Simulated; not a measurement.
The system is EuAg4Sb2, space group R-3m.

The structure is trigonal, space group R-3m (No. 166). Conventional cell: a = 4.724 Å, b = 4.724 Å, c = 24.689 Å, α = 90.00°, β = 90.00°, γ = 120.00°. Nearest to Eu lie 6 Sb at 3.32 Å and 8 Ag at 3.50 to 3.69 Å. Ag has 4 Sb at 2.82 to 3.16 Å and 9 Ag at 2.91 to 3.53 Å and 1 Eu at 3.50 Å nearest. Ag has 3 Sb at 2.79 Å and 7 Ag at 2.91 to 3.53 Å and 3 Eu at 3.69 Å nearest. Nearest to Sb lie 7 Ag at 2.79 to 3.16 Å and 3 Eu at 3.32 Å. Farther neighbours are not listed.

```cif
data_structure
_symmetry_space_group_name_H-M 'P 1'
_symmetry_Int_Tables_number 1
_cell_length_a 8.6698
_cell_length_b 8.6698
_cell_length_c 8.6698
_cell_angle_alpha 31.618
_cell_angle_beta 31.618
_cell_angle_gamma 31.618
_cell_volume 159.04
loop_
_atom_site_label
_atom_site_type_symbol
_atom_site_fract_x
_atom_site_fract_y
_atom_site_fract_z
_atom_site_occupancy
Eu1 Eu 0.00000 0.00000 0.00000 1
Ag2 Ag 0.14196 0.14196 0.14196 1
Ag3 Ag 0.85804 0.85804 0.85804 1
Ag4 Ag 0.43411 0.43411 0.43411 1
Ag5 Ag 0.56589 0.56589 0.56589 1
Sb6 Sb 0.25634 0.25634 0.25634 1
Sb7 Sb 0.74366 0.74366 0.74366 1
```

Computed with an electronic-structure code: PBE with U = 6 eV on Eu f; plane-wave spin-polarised DFT, collinear, default PAW files, self-consistent single point. Run with cutoff 420 eV, 12×12×12 k-mesh, Fermi-Dirac occupations, smearing width 0.1 eV, initial order ferro +, supercell matrix ([1, 0, 0], [0, 1, 0], [0, 0, 1]), start orbitals atoms, starting moments 7 0 0 0 0 0 0 μB. The run is spin-polarised. Functional: PBE with U = 6 eV on Eu f. The cell is a database entry; whether it is the phase that this substance takes at low temperature was not checked, so the results belong to this structure alone. The 4f shell is half filled, so it carries no orbital moment to first order.

**Question.** What does the calculation give for the site moment?

By Hund's rule a half-filled 4f shell holds seven parallel spins, so Eu carries about 7 μB. The site moments add up to 6.88 μB, near the cell's 7.05 μB; the rest lies between the atoms. Symmetry leaves 4 kinds of site among the 7 atoms, and equivalent atoms carry values of equal size. Of the site moment by atom, the largest in size is 6.94 μB, on Eu1.

Site moment by atom:

```
atom  site moment (μB)
 Eu1              6.94
 Ag2              0.00
 Ag3              0.00
 Ag4             -0.01
 Ag5             -0.01
 Sb6             -0.02
 Sb7             -0.02
```

Cost of the run (SCF, PBE+U, spin-polarised, EuAg4Sb2, 7 atoms, k-mesh 12×12×12, cutoff 420 eV): 2.7 min of wall time on 4 threads of Arm Neoverse V2, shared host.

[Logs and program files are shortened in this print: banners, set-up blocks, solver, clock and traceback lines can be left out without a mark of their own.]

[Logs are printed without paths, hosts, clocks, repeated set-up lines and the standing remarks that a program may print on its own settings, such as how far it seeks lower states.]

[Hosts, paths, dates, database ids (printed as entryN), source tags and the programs' standing remarks are cut or masked in the printed files.]

[Where a cell is said to come from a database of computed structures, the database is the Materials Project.]
